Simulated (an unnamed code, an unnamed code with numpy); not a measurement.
# Ga2O3: Seebeck coefficient, 600 K against p-type doping, fitted and tested on a withheld row

System: Ga2O3, 4 Ga and 6 O in the cell, space group C2/m. Cell as run: a = 6.325, b = 6.325, c = 5.810 Å, angles 103.3, 103.3, 27.9°, 10 atoms. From the study “Carriers in Ga2O3”.

Method: DFT PBEsol, scalar-relativistic, plane waves, PAW; PAW set soft_1 (unnamed code). Settings shared by all rows: cutoff 600 eV. Semilocal functionals usually give gaps that are too small, and light masses that are too light along with them. Spin–orbit coupling is left out, which can shift and split bands of the heavier elements.

Boltzmann transport in rigid bands with a constant relaxation time, without phonon drag. Mean of the diagonal.

Results; the value marked ? is withheld:

```csv
p-type doping (cm⁻³),"Seebeck coefficient, 600 K (μV/K)"
1.000e17,1032.5
1.000e18,834.1
3.000e18,739.4
1.000e19,635.7
3.000e19,541.0
1.000e20,437.3
3.000e20,?
1.000e21,239.2
```

**Question.** What Seebeck coefficient, 600 K should the row at p-type doping = 3.000e20 cm⁻³ hold? Fit a suitable law to the other rows.

**Law.** For a non-degenerate semiconductor the Seebeck coefficient moves by (k/e) ln 10 = 198 μV/K for each decade of carriers, a straight line in log10 n. Only rows with |S| over 200 μV/K (a picked bound, near the onset of degeneracy) and past any maximum of |S| are used. In symbols, S = c0 + c1 log10 n, with Seebeck coefficient, 600 K in μV/K.

**Fit.** Least squares on 7 rows: the means are 18.9934 for log10 n and 637.029 for the value; the sums about the means are Sxx = 10.5008 and Sxy = -2082.75. So c1 = Sxy/Sxx = -198.342 and c0 = 637.029 − c1 × 18.9934 = 4404.23.

```csv
p-type doping (cm⁻³),log10 n,computed,fit,computed − fit
1.000e17,17,1032.5,1032.42,0.08
1.000e18,18,834.1,834.07,0.03
3.000e18,18.477,739.4,739.46,-0.06
1.000e19,19,635.7,635.73,-0.03
3.000e19,19.477,541.0,541.12,-0.12
1.000e20,20,437.3,437.39,-0.09
1.000e21,21,239.2,239.05,0.15
```

The slope is -198 μV/K a decade, 100 % of the non-degenerate 198.

**Prediction.** At p-type doping = 3.000e20 cm⁻³, log10 n = 20.477, so the law predicts 342.78 μV/K. The computed value is 342.7 μV/K, 0.08 below the prediction (under 0.1 % of it). The row lies between fitted rows, so this is an interpolation. The miss is about equal to the rms residual of the fit, 0.09.

Wall times in the study that this comes from, which may hold more runs than are used here (unnamed code, PBEsol, Ga2O3, 10 atoms, cutoff 600 eV), all on 8 threads of Arm Neoverse V1, shared host:

| run | k-mesh | dense mesh | runs | wall time |
| --- | --- | --- | --- | --- |
| SCF | 6×6×4 | – | 1 | 4.8 s |
| cell relaxation | 8×8×4 | – | 2 | 26 to 46 s each |
| SCF, dense-mesh levels and bands, from a saved state | 8×8×4 | 8×8×6 | 1 | 14 s |
| SCF and states at listed k-points, from a saved state | 8×8×4 | – | 3 | 5.8 to 14 s each |

Each time is that of one step. Some steps read the files of earlier runs, which need not all be listed here.

[Launcher and loader lines and one remark on files are left out of these logs.]

[Logs are printed without paths, hosts, clocks, repeated set-up lines and the standing remarks that a program may print on its own settings, such as how far it seeks lower states.]

[Hosts, paths, dates, database ids (printed as entryN), source tags and the programs' standing remarks are cut or masked in the printed files.]
